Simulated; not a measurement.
## AlAs (F-43m) under uniaxial strain along [001]

Aim: how do the optical modes of AlAs (F-43m) shift and split under this strain?

Main program and level: unnamed code; DFT LDA, scalar-relativistic, plane waves, PAW; PAW set soft_1.

### 1. Set-up

Symmetry: F-43m, No. 216, cubic system. The conventional cell has a = 5.661 Å, b = 5.661 Å, c = 5.661 Å, α = 90.00°, β = 90.00°, γ = 90.00°. Nearest to Al lie 4 As at 2.45 Å. Nearest to As lie 4 Al at 2.45 Å. Farther neighbours are not listed.

As a file:

```cif
data_structure
_symmetry_space_group_name_H-M 'F-43m'
_symmetry_Int_Tables_number 216
_cell_length_a 5.6608
_cell_length_b 5.6608
_cell_length_c 5.6608
_cell_angle_alpha 90.000
_cell_angle_beta 90.000
_cell_angle_gamma 90.000
_cell_volume 181.40
loop_
_atom_site_label
_atom_site_type_symbol
_atom_site_symmetry_multiplicity
_atom_site_Wyckoff_symbol
_atom_site_fract_x
_atom_site_fract_y
_atom_site_fract_z
_atom_site_occupancy
Al1 Al 4 a 0.00000 0.00000 0.00000 1
As1 As 4 c 0.25000 0.25000 0.25000 1
```

### 2. Bringing the structure to rest

Harmonic phonons are second derivatives at a point where the forces vanish, and they are wanted at zero stress, so atoms and cell are relaxed first.

input.yaml reads:

```yaml
crystal:
  lattice:
    - [0.0, 2.8304, 2.8304]
    - [2.8304, 0.0, 2.8304]
    - [2.8304, 2.8304, 0.0]
  atoms:
    - { symbol: Al, position: [0.0, 0.0, 0.0] }
    - { symbol: As, position: [0.75, 0.75, 0.75] }
kpoints:
  mp_grid: { grid: [8, 8, 8] }
hamiltonian:
  xc: lda
  pseudopotentials: { kind: paw, paw: { folder: soft_1 }, xc_functional: pbe }
scf:
  occupations: { method: gaussian, width: 0.02 }
output:
  forces: true
  stress: true
  eigenvalues: true
relax:
  adjacent_minimum: "off"
  f_tol: 0.005
  max_steps: 80
  cell: { stress_tol: 0.05 }
```

Launch:

```console
$ dft run input.yaml --threads 4 --pin off --max-ram 10240MiB --backend cpu --events-out ev --progress --plain --runs-dir out
```

Numbers of over 12 decimals in the logs are rounded to 6 here.

What it wrote:

```text
Engine: dft, aarch64-unknown-linux-gnu
Pseudopotentials: kind: paw
Pseudopotential: Al, paw, valence charge 3, recommended cutoff 420 eV (normal), soft_1/Al.paw
Pseudopotential: As, paw, valence charge 15, recommended cutoff 420 eV (normal), soft_1/As.paw
Functional definition: SPW92
  exchange = slater_x
  correlation = pw_c
Crystal: 2 atoms, lattice volume = 45.350 Å³
Basis set: ecut = 420 eV, 893 PW (Γ)
Bands: 13, of which v1, the nominal top of the filled ones, is band 9 counted from 1 (8 counted from 0)
Symmetry: 24 space group operations
Space group: F-43m (ITA 216), of the structure as read, at distance tolerance 3.6e-5 Å
k-points: 29 of 512 (time reversal used)
Non-local potential: Al, projectors of the file, l = 0: 2, l = 1: 2, l = 2: 1
Non-local potential: As, projectors of the file, l = 0: 2, l = 1: 2, l = 2: 3, l = 3: 1
PAW form: soft (Blöchl's): semilocal exchange-correlation on the pseudo side does not see the compensation charge
PAW frozen core: Al, regenerated for the run's functional, and the local potential with it (the file was generated under x = pbe(κ = 0.804, μ = 0.219515), c = pbe(β = 0.066725))
PAW frozen core: As, regenerated for the run's functional, and the local potential with it (the file was generated under x = pbe(κ = 0.804, μ = 0.219515), c = pbe(β = 0.066725))
PAW one-centre angular grid: Al, 110 points (default); XC on 64 Gauss nodes
PAW one-centre angular grid: As, 590 points (default); XC on 64 Gauss nodes
Initial density: superposition of atomic densities (chi_scale 0.1, normalization cell, long waves kept (reshape's long-wave potential 0.00 eV rms))
Initial wavefunctions: pseudopotential atomic-orbital guess
Functional: x = slater, c = lda
SCF iter   1: F=—  HF=-5287.747978 eV  |F-HF|=—  |Δ(HF+E_count)|=         —  Δρ=3.72e-2  dr2=7.57e-1  ethr=3.10e-3  ⟨swp⟩=5.8  Hψ=2323  notcnv=0
preconditioner: auto → none  [insulator: Δε(μ)=1.907 eV  Ē_g=10.126 eV  σ=0.020 eV  W_gap=1.00  n_scr=14 (ndim 8)  ℏωp=15.6 eV  f_vac=0.000  D(μ)=0.00/eV (n_scr^D=0)  ε∞_Penn≈3.4]
SCF iter   2: F=—  HF=-5287.519507 eV  |F-HF|=—  |Δ(HF+E_count)|=   2.28e-1  Δρ=1.57e-2  dr2=8.33e-2  ethr=3.10e-3  ⟨swp⟩=2.1  Hψ=759  notcnv=0
SCF iter   3: F=—  HF=-5287.494717 eV  |F-HF|=—  |Δ(HF+E_count)|=   2.48e-2  Δρ=4.28e-3  dr2=8.68e-3  ethr=4.63e-4  ⟨swp⟩=2.7  Hψ=737  notcnv=0
SCF iter   4: F=—  HF=-5287.491156 eV  |F-HF|=—  |Δ(HF+E_count)|=   3.56e-3  Δρ=8.94e-4  dr2=2.05e-4  ethr=4.82e-5  ⟨swp⟩=2.1  Hψ=749  notcnv=0
SCF iter   5: F=—  HF=-5287.491112 eV  |F-HF|=—  |Δ(HF+E_count)|=   4.37e-5  Δρ=1.74e-4  dr2=5.22e-6  ethr=1.14e-6  ⟨swp⟩=2.5  Hψ=525  notcnv=0
SCF iter   6: F=—  HF=-5287.491113 eV  |F-HF|=—  |Δ(HF+E_count)|=   6.33e-7  Δρ=2.08e-5  dr2=7.00e-8  ethr=5.56e-10  ⟨swp⟩=3.4  Hψ=1502  notcnv=0
SCF iter   7: F=-5287.491113 eV  HF=-5287.491113 eV  |F-HF|=5.04e-10  |Δ(HF+E_count)|=   2.14e-8  Δρ=9.30e-7  dr2=2.89e-10  ethr=3.89e-10  ⟨swp⟩=5.0  Hψ=1736  notcnv=0
SCF 1 converged in 7 iterations: F = -5287.491113 eV  dr2 = 2.89e-10
  greatest PAW one-centre occupation: 0.999 electrons in one spin orbital (limit 2), on the As atom at site 1 (counted from 0), in its partial waves of l = 2
relax step   1: F+E_penalty+E_count = -5287.49111308 eV  Δ(F+E_penalty+E_count) = +0.000e0 eV  max|allowed force component| = 8.587e-17 eV/Å  Δτ_max = 0.0000 Å  P = -1.235 GPa  Ω = 45.350 Å³  (7 SCF iters, dr2 threshold 1.00e-7 eV, accepted)
Crystal: 2 atoms, lattice volume = 44.688 Å³
Initial density: handed on by an earlier stage of this run
Initial wavefunctions: those handed on with the density
iter 1 solved again at ethr=2.16e-6 eV; its pass at ethr=3.10e-3 eV (dr2=3.89e-4 eV) is discarded
SCF iter   1: F=—  HF=-5287.494264 eV  |F-HF|=—  |Δ(HF+E_count)|=         —  Δρ=7.22e-4  dr2=3.60e-4  ethr=2.16e-6  ⟨swp⟩=2.0  Hψ=2613  notcnv=0
preconditioner: auto → none  [insulator: Δε(μ)=1.339 eV  Ē_g=9.945 eV  σ=0.020 eV  W_gap=1.00  n_scr=14 (ndim 8)  ℏωp=15.7 eV  f_vac=0.001  D(μ)=0.00/eV (n_scr^D=0)  ε∞_Penn≈3.5]
SCF iter   2: F=—  HF=-5287.494135 eV  |F-HF|=—  |Δ(HF+E_count)|=   1.28e-4  Δρ=2.80e-4  dr2=3.77e-5  ethr=2.00e-6  ⟨swp⟩=2.2  Hψ=466  notcnv=0
SCF iter   3: F=—  HF=-5287.494120 eV  |F-HF|=—  |Δ(HF+E_count)|=   1.56e-5  Δρ=6.77e-5  dr2=3.29e-6  ethr=2.10e-7  ⟨swp⟩=2.4  Hψ=633  notcnv=0
SCF iter   4: F=-5287.494118 eV  HF=-5287.494118 eV  |F-HF|=3.56e-8  |Δ(HF+E_count)|=   1.78e-6  Δρ=2.07e-5  dr2=1.17e-7  ethr=1.11e-9  ⟨swp⟩=3.3  Hψ=1631  notcnv=0
SCF 2 converged in 4 iterations: F = -5287.494118 eV  dr2 = 1.17e-7
relax step   2: F+E_penalty+E_count = -5287.49411789 eV  Δ(F+E_penalty+E_count) = -3.005e-3 eV  max|allowed force component| = 4.246e-17 eV/Å  Δτ_max = 0.0000 Å  P = -0.166 GPa  Ω = 44.688 Å³  energy of the carried Pulay correction = +8.259e-5 eV  (4 SCF iters, dr2 threshold 2.00e-7 eV, accepted)
Crystal: 2 atoms, lattice volume = 44.587 Å³
iter 1 solved again at ethr=5.23e-8 eV; its pass at ethr=3.10e-3 eV (dr2=9.42e-6 eV) is discarded
SCF iter   1: F=—  HF=-5287.494185 eV  |F-HF|=—  |Δ(HF+E_count)|=         —  Δρ=1.16e-4  dr2=8.81e-6  ethr=5.23e-8  ⟨swp⟩=2.1  Hψ=2532  notcnv=0
preconditioner: auto → none  [insulator: Δε(μ)=1.325 eV  Ē_g=9.953 eV  σ=0.020 eV  W_gap=1.00  n_scr=14 (ndim 8)  ℏωp=15.7 eV  f_vac=0.001  D(μ)=0.00/eV (n_scr^D=0)  ε∞_Penn≈3.5]
SCF iter   2: F=—  HF=-5287.494182 eV  |F-HF|=—  |Δ(HF+E_count)|=   3.00e-6  Δρ=4.90e-5  dr2=1.06e-6  ethr=4.90e-8  ⟨swp⟩=2.4  Hψ=476  notcnv=0
SCF iter   3: F=—  HF=-5287.494182 eV  |F-HF|=—  |Δ(HF+E_count)|=   3.78e-7  Δρ=1.20e-5  dr2=1.03e-7  ethr=5.90e-9  ⟨swp⟩=2.3  Hψ=623  notcnv=0
SCF iter   4: F=-5287.494182 eV  HF=-5287.494182 eV  |F-HF|=5.56e-10  |Δ(HF+E_count)|=   5.57e-8  Δρ=3.53e-6  dr2=3.12e-9  ethr=3.82e-10  ⟨swp⟩=4.0  Hψ=1197  notcnv=0
SCF 3 converged in 4 iterations: F = -5287.494182 eV  dr2 = 3.12e-9
relax step   3: F+E_penalty+E_count = -5287.49418157 eV  Δ(F+E_penalty+E_count) = -6.368e-5 eV  max|allowed force component| = 3.448e-17 eV/Å  Δτ_max = 0.0000 Å  P = +0.005 GPa  Ω = 44.587 Å³  energy of the carried Pulay correction = +9.530e-5 eV  (4 SCF iters, dr2 threshold 6.88e-8 eV, accepted)
Initial wavefunctions: pseudopotential atomic-orbital guess (no wavefunctions were taken with the density)
iter 1 solved again at ethr=1.41e-7 eV; its pass at ethr=3.10e-3 eV (dr2=2.54e-5 eV) is discarded
SCF iter   1: F=—  HF=-5287.494093 eV  |F-HF|=—  |Δ(HF+E_count)|=         —  Δρ=1.09e-5  dr2=1.50e-8  ethr=1.41e-7  ⟨swp⟩=2.9  Hψ=3340  notcnv=0
preconditioner: auto → none  [insulator: Δε(μ)=1.324 eV  Ē_g=9.952 eV  σ=0.020 eV  W_gap=1.00  n_scr=14 (ndim 8)  ℏωp=15.7 eV  f_vac=0.001  D(μ)=0.00/eV (n_scr^D=0)  ε∞_Penn≈3.5]
SCF iter   2: F=—  HF=-5287.494093 eV  |F-HF|=—  |Δ(HF+E_count)|=   2.13e-7  Δρ=5.80e-6  dr2=5.10e-9  ethr=8.31e-11  ⟨swp⟩=2.2  Hψ=633  notcnv=0
SCF iter   3: F=—  HF=-5287.494093 eV  |F-HF|=—  |Δ(HF+E_count)|=   1.42e-9  Δρ=1.49e-6  dr2=5.75e-10  ethr=2.83e-11  ⟨swp⟩=2.0  Hψ=492  notcnv=0
SCF iter   4: F=-5287.494093 eV  HF=-5287.494093 eV  |F-HF|=1.82e-11  |Δ(HF+E_count)|=  1.02e-10  Δρ=3.94e-7  dr2=1.43e-11  ethr=1.00e-12  ⟨swp⟩=4.3  Hψ=1776  notcnv=0
SCF 4 converged in 4 iterations: F = -5287.494093 eV  dr2 = 1.43e-11
relax step   4: F+E_penalty+E_count = -5287.49409272 eV  Δ(F+E_penalty+E_count) = +8.886e-5 eV  max|allowed force component| = 2.761e-17 eV/Å  Δτ_max = 0.0000 Å  P = +0.002 GPa  Ω = 44.587 Å³  stress off target by 1.91e-3 GPa  SCF on the basis re-selected at this cell (its energy is not comparable with the rows above)  (4 SCF iters)
basis re-selected at this cell: Δ(F+E_penalty+E_count) = +8.886e-5 eV, ΔP = -0.003 GPa vs the last step (what re-selecting the basis moved, of the pressure what is left beyond the Pulay correction that the steps carried, after the strain that the cell walked since its last selection, with what the two solves' SCF thresholds leave and, on support functions, any second-order correction that the steps lacked; it is no m [...]
SCF converged after 4 iterations
Free energy (F): -5287.494093 eV
Harris-Foulkes:  -5287.494093 eV  (|F-HF|=1.82e-11)
Internal energy: -5287.494093 eV  (E = F + TS)
E sigma→0 (E₀):  -5287.494093 eV
Fermi energy:    6.707099 eV
--- Per-component energies (eV) ---
  E_band       = -274.265823
  E_kinetic    = 121.813556
  E_local      = -2373.729182  (includes V_loc(G=0)·N_el)
  E_nonlocal   = -378.880893
  E_hartree    = 1291.380282
  E_xc         = -107.992280
  E_vxc        = -103.983246  (∫ρ·V_xc dr)
  E_paw        = -2377.620210  (= ΣΔE_a)
  E_vpaw       = -122.246685  (= ΣTr[D̂ρ^β])
  E_aug_tail   = -0.000017  (compensation charges beyond the density's cutoff)
  E_ewald      = -1464.596295
  E_core_change = 2.130946  (= ΣΔE_core)
  E_smearing   = -0.000000  (= −TS)
  E_closure    = -0.000000  (closes the sum)
  Σ components = -5287.494093   (vs F -5287.494093, Δ=0.00e0)
--- Forces (eV/Å), atoms counted from 1 ---
  atom   1  Al    -0.00000000     0.00000000     0.00000000
  atom   2  As     0.00000000     0.00000000     0.00000000
  max |Σ_I F_I| component: 5.58e-17 eV/Å
--- Stress (GPa, compression-positive) ---
        0.001912       0.000000       0.000000
        0.000000       0.001912       0.000000
        0.000000       0.000000       0.001912
  P = ⅓ Tr σ = 0.0019 GPa (0.019 kbar)
--- Band table (eV; the first three rows and the last of 29) ---
  k-point 0: bands = [... 5 lower, -5.9580, 6.0452, 6.0452, 6.0452, 8.0291, 10.3419, 10.3419, 10.3419]
  k-point 1: bands = [... 5 lower, -5.8029, 4.5865, 5.8826, 5.8826, 8.7979, 10.6260, 10.6260, 10.7304]
  k-point 2: bands = [... 5 lower, -5.3724, 2.6026, 5.5623, 5.5623, 8.6131, 10.9623, 10.9623, 12.4703]
  k-point 28: bands = [... 5 lower, -3.9273, 0.9120, 2.7924, 3.1611, 10.3065, 11.7059, 11.7313, 12.0531]
--- Relaxed structure (3 steps of the walk, 3 accepted, 1 SCFs on fresh bases) ---
  F+E_penalty+E_count = -5287.49409272 eV   max|allowed force component| = 2.761e-17 eV/Å   (the final SCF, on the basis selected at the relaxed cell)
  cell:  # Å, volume = 44.5866 Å³
    - [0, 2.814437, 2.814437]
    - [2.814437, 0, 2.814437]
    - [2.814437, 2.814437, 0]
  atoms:
    - { symbol: Al, position: [0, 0, 0] }
    - { symbol: As, position: [0.750000, 0.750000, 0.750000] }
```

Elapsed: 2 s, on 4 threads of Arm Neoverse V2, shared host; peak memory 0.32 GiB.

Relaxation path:

```tsv
step	energy less that of the first step (eV)	largest force component (eV/Å)	pressure (GPa)	volume (Å³)
1	0.0000	0.0000	-1.23	45.35
2	-0.0030	0.0000	-0.17	44.69
3	-0.0031	0.0000	0.00	44.59
4*	-0.0030	0.0000	0.00	44.59
```

Relaxation steps marked * repeat the geometry before them on a plane-wave basis chosen anew for their cell, so energy and pressure can jump there.

Forces are held to the 24 operations that the run works with; a distortion that breaks them can't arise in this run.

```tsv
conventional cell, symmetrised	before	after	change
a (Å)	5.661	5.629	-0.6 %
b (Å)	5.661	5.629	-0.6 %
c (Å)	5.661	5.629	-0.6 %
volume (Å³/atom)	22.67	22.29	-1.7 %
```

Final coordinates:

```cif
data_structure
_symmetry_space_group_name_H-M 'P 1'
_symmetry_Int_Tables_number 1
_cell_length_a 3.9802
_cell_length_b 3.9802
_cell_length_c 3.9802
_cell_angle_alpha 60.000
_cell_angle_beta 60.000
_cell_angle_gamma 60.000
_cell_volume 44.59
loop_
_atom_site_label
_atom_site_type_symbol
_atom_site_fract_x
_atom_site_fract_y
_atom_site_fract_z
_atom_site_occupancy
Al1 Al 0.00000 0.00000 0.00000 1
As2 As 0.75000 0.75000 0.75000 1
```

This step gave:

- pressure: 0.001912 GPa
- gap on the k-mesh: 1.324 eV
- volume per atom: 22.29 Å³

In this step the volume went from 22.67 to 22.29 Å³/atom.

### 3. Tight relaxation

A first tight relaxation and response on 8×8×8 k points, not shown, drew a warning on the mesh, so the tight relaxation is repeated on 12×12×12 points.

input.yaml reads:

```yaml
crystal:
  lattice:
    - [0.0, 2.8144367126, 2.8144367126]
    - [2.8144367126, 0.0, 2.8144367126]
    - [2.8144367126, 2.8144367126, 0.0]
  atoms:
    - { symbol: Al, position: [0.0, 0.0, 0.0] }
    - { symbol: As, position: [0.75, 0.75, 0.75] }
kpoints:
  mp_grid: { grid: [12, 12, 12] }
hamiltonian:
  xc: lda
  pseudopotentials: { kind: paw, paw: { folder: soft_1 }, xc_functional: pbe }
scf:
  occupations: { method: fixed }
output:
  forces: true
  stress: true
  eigenvalues: true
  write_density: true
  write_potential: true
  elf: true
  volumetric_format: npy
relax:
  adjacent_minimum: "off"
  f_tol: 0.001
  max_steps: 60
  cell: { stress_tol: 0.01 }
```

What it wrote:

```text
[...]
Crystal: 2 atoms, lattice volume = 44.587 Å³
Basis set: ecut = 420 eV, 893 PW (Γ)
Bands: 13, of which v1, the nominal top of the filled ones, is band 9 counted from 1 (8 counted from 0)
Symmetry: 24 space group operations
[...]
k-points: 72 of 1728 (time reversal used)
[...]
k-point 71: bands = [... 5 lower, -3.9289, 0.9115, 2.7916, 3.1605, 10.3060, 11.7052, 11.7311, 12.0528]
--- Relaxed structure (1 steps of the walk, 1 accepted, 1 SCFs on fresh bases) ---
[...]
cell:  # Å, volume = 44.5866 Å³
    - [0.0, 2.8144367126, 2.8144367126]
    - [2.8144367126, 0.0, 2.8144367126]
    - [2.8144367126, 2.8144367126, 0.0]
  atoms:
    - { symbol: Al, position: [0.0, 0.0, 0.0] }
    - { symbol: As, position: [0.750000, 0.750000, 0.750000] }
[key lines of the parts left out:]
SCF converged after 5 iterations
Free energy (F): -5287.495888 eV
Fermi energy:    6.043989 eV
P = ⅓ Tr σ = 0.0041 GPa (0.041 kbar)
```

Wall time 2.5 s (4 threads); peak memory 0.36 GiB.

Little changed from the start: no atom moved by 0.005 Å and no cell edge by 0.1 %.

Numbers from this step:

```yaml
pressure: 0.004054 GPa
gap_on_the_k_mesh: 1.325 eV
```

Valence density in the ac plane of a cell with a along [110], b along [-110] and c along [001] of the cube at fractional y = 0.000, with atoms of Al and As within 0.2 Å of it. It is the smooth field of the valence electrons, not physical close to the nuclei.

Ten steps, logarithmic in the rise over the least value, from '_' (0 e/Å³) to '@' (29 e/Å³), each cell a mean:
```
____________________________________________
____________________________________________
____________________________________________
____________________________________________
____________________________________________
____________________________________________
____________________________________________
__________....__________________....________
______....::::..____________....::::..______
____....--++++::..________....--++++::..____
____..::##@@%%==....______..::##@@%%==....__
__....--##@@%%==::..____....--##@@%%==::..__
__....::==**++--::....__....::==**++--::....
__......::::::::....____......::::::::....__
____..............________..............____
```
Columns run along a (8.0 Å), rows up along c (5.6 Å), edges of the conventional cell, whose origin can differ from the input's. Atoms in or near the plane, at fractional coordinates: Al at (0.50, 0.00), Al at (0.00, 0.00), As at (0.75, 0.25), As at (0.25, 0.25).

Electrostatic potential energy in the ac plane of a cell with a along [110], b along [-110] and c along [001] of the cube at fractional y = 0.000, with atoms of Al and As within 0.2 Å of it. With pseudopotentials it is smooth inside the atoms' cores, unlike the true potential.

Ten even steps from '_' (-10 eV) to '@' (21 eV), each cell a mean:
```
##..__==++**++++::__==##..__==++**++++::__==
____::++++****++==..______::++++****++==..__
::--==++********++==--::--==++********++==--
++++++************++++++++++************++++
********************************************
********************************************
********************************************
********++++++++**************++++++++******
****++==::....==++********++==::....==++****
****++..__::..__==++******++..__::..__==++**
++++==__++@@%%__::++++++++==__++@@%%__::++++
====--__++@@%%..::========--__++@@%%..::====
__::--..__--..__----..__::--..__--..__----..
::__..--::....----__..::__..--::....----__..
@@::__==++++++==::__##@@::__==++++++==::__##
```
Columns run along a (8.0 Å; values clipped at the 3rd and 97th percentile), rows up along c (5.6 Å), edges of the conventional cell, whose origin can differ from the input's. Atoms in or near the plane, at fractional coordinates: Al at (0.50, 0.00), Al at (0.00, 0.00), As at (0.75, 0.25), As at (0.25, 0.25).

ELF in the ac plane of a cell with a along [110], b along [-110] and c along [001] of the cube at fractional y = 0.000, with atoms of Al and As within 0.2 Å of it. It is the smooth field of the valence electrons, not physical close to the nuclei.

Values, 8 rows by 16 columns, each cell a mean:
```
0.13 0.21 0.33 0.26 0.24 0.32 0.28 0.13 0.13 0.21 0.33 0.26 0.24 0.32 0.28 0.13
0.35 0.26 0.12 0.04 0.03 0.08 0.21 0.33 0.35 0.26 0.12 0.04 0.03 0.08 0.21 0.33
0.12 0.08 0.04 0.04 0.04 0.04 0.07 0.11 0.12 0.08 0.04 0.04 0.04 0.04 0.07 0.11
0.02 0.04 0.14 0.30 0.34 0.20 0.06 0.03 0.02 0.04 0.14 0.30 0.34 0.20 0.06 0.03
0.04 0.22 0.51 0.62 0.63 0.57 0.32 0.08 0.04 0.22 0.51 0.62 0.63 0.57 0.32 0.08
0.23 0.55 0.61 0.30 0.21 0.54 0.61 0.32 0.23 0.55 0.61 0.30 0.21 0.54 0.61 0.32
0.44 0.82 0.77 0.43 0.33 0.68 0.84 0.59 0.44 0.82 0.77 0.43 0.33 0.68 0.84 0.59
0.20 0.59 0.81 0.69 0.66 0.78 0.74 0.23 0.20 0.59 0.81 0.69 0.66 0.78 0.74 0.23
```
Columns run along a (8.0 Å), rows up along c (5.6 Å), edges of the conventional cell, whose origin can differ from the input's. Atoms in or near the plane, at fractional coordinates: Al at (0.50, 0.00), Al at (0.00, 0.00), As at (0.75, 0.25), As at (0.25, 0.25).

The forces vanish by symmetry and the pressure is 0.004 GPa, within the tolerances set. The cell now holds 22.29 Å³/atom.

(Continued in part 2 of 3.)

[Logs are printed without paths, hosts, clocks, repeated set-up lines and the standing remarks that a program may print on its own settings, such as how far it seeks lower states.]

[Hosts, paths, dates, database ids (printed as entryN), source tags and the programs' standing remarks are cut or masked in the printed files.]
